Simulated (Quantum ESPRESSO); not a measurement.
## Ruthenium: heat capacity C_V against temperature, fitted and tested on a withheld row

System: Ruthenium, 2 Ru in the cell, space group P6_3/mmc. Cell as run: a = 2.719, b = 2.719, c = 4.292 Å, angles 90.0, 90.0, 120.0°, 2 atoms. From the study “Ruthenium (P6_3/mmc): from the cell to the phonon bands”.

Method: DFT PBE, scalar-relativistic, plane waves, GBRV ultrasoft pseudopotentials (Quantum ESPRESSO 7.5). Settings shared by all rows: cutoff 40 Ry, 15×15×8 k-mesh, Marzari-Vanderbilt occupations, smearing width 0.02 Ry, 3×3×2 q-mesh, acoustic sum rule “crystal”, DOS mesh 19×19×10. These are harmonic frequencies at zero temperature: anharmonic shifts and linewidths and thermal expansion are left out. The q mesh stands for a supercell only 8.2 Å across, so branches between the solved wavevectors are rough.

Harmonic thermodynamic functions per atom, summed over the density of states scaled to three modes an atom; melting is ignored.

Computed values, one withheld:

```tsv
temperature (K)	heat capacity C_V (J/mol-atom/K)
0	0.00
50	3.78
100	13.67
200	21.18
300	23.16
400	23.92
500	24.28
600	24.48
700	?
800	24.68
900	24.74
1000	24.78
```

**Question.** Choose a law, fit it, and give the withheld heat capacity C_V (temperature = 700 K).

**Law.** At high temperature the harmonic heat capacity approaches 3R as C_V = 3R (1 − Θ²/20T² + b/T⁴), a parabola in 1/T², with Θ the second-moment Debye temperature. Only rows above 0.85 × 3R are used. In symbols, C_V = c0 + c1 w + c2 w², w = 10⁴/T², with heat capacity C_V in J/mol-atom/K.

**Fit.** Least squares on 7 rows gives c0 = 24.9463, c1 = -16.9517 and c2 = 7.9091.

```tsv
temperature (K)	w	computed	fit	computed − fit
300	0.11111	23.16	23.160	0.000
400	0.0625	23.92	23.918	0.002
500	0.04	24.28	24.281	-0.001
600	0.027778	24.48	24.482	-0.002
800	0.015625	24.68	24.683	-0.003
900	0.012346	24.74	24.738	0.002
1000	0.01	24.78	24.778	0.002
```

The intercept, 24.95, stands against 3R = 24.94 J/(mol K). From the linear term, Θ = √(−20 × 10⁴ c1 / c0) = 369 K.

**Prediction.** At temperature = 700 K, w = 0.020408, so the law predicts 24.604 J/mol-atom/K. The computed value is 24.60 J/mol-atom/K, within one unit of its last digit of the prediction. The row lies between fitted rows, so this is an interpolation. The miss is of the size of the rounding of the printed values.

Measured cost of this study's runs, whether or not they are used above (PBE, Ru, 2 atoms, k-mesh 15×15×8, cutoff 40 Ry, q-mesh 3×3×2), on shared hosts:

| program | run | hardware | wall time |
| --- | --- | --- | --- |
| Quantum ESPRESSO's ph.x | phonons by linear response | 8 MPI ranks of Arm Neoverse V1 | 36 min |
| Quantum ESPRESSO's matdyn.x | phonon density of states, Eliashberg function | 1 thread of Arm Neoverse V1 | 44 s |

Each time is that of one step. Some steps read the files of earlier runs, which need not all be listed here.

[Host names and launcher messages were left out of these logs when they were recorded.]

[Logs are printed without paths, hosts, clocks, repeated set-up lines and the standing remarks that a program may print on its own settings, such as how far it seeks lower states.]

[Hosts, paths, dates, database ids (printed as entryN), source tags and the programs' standing remarks are cut or masked in the printed files.]
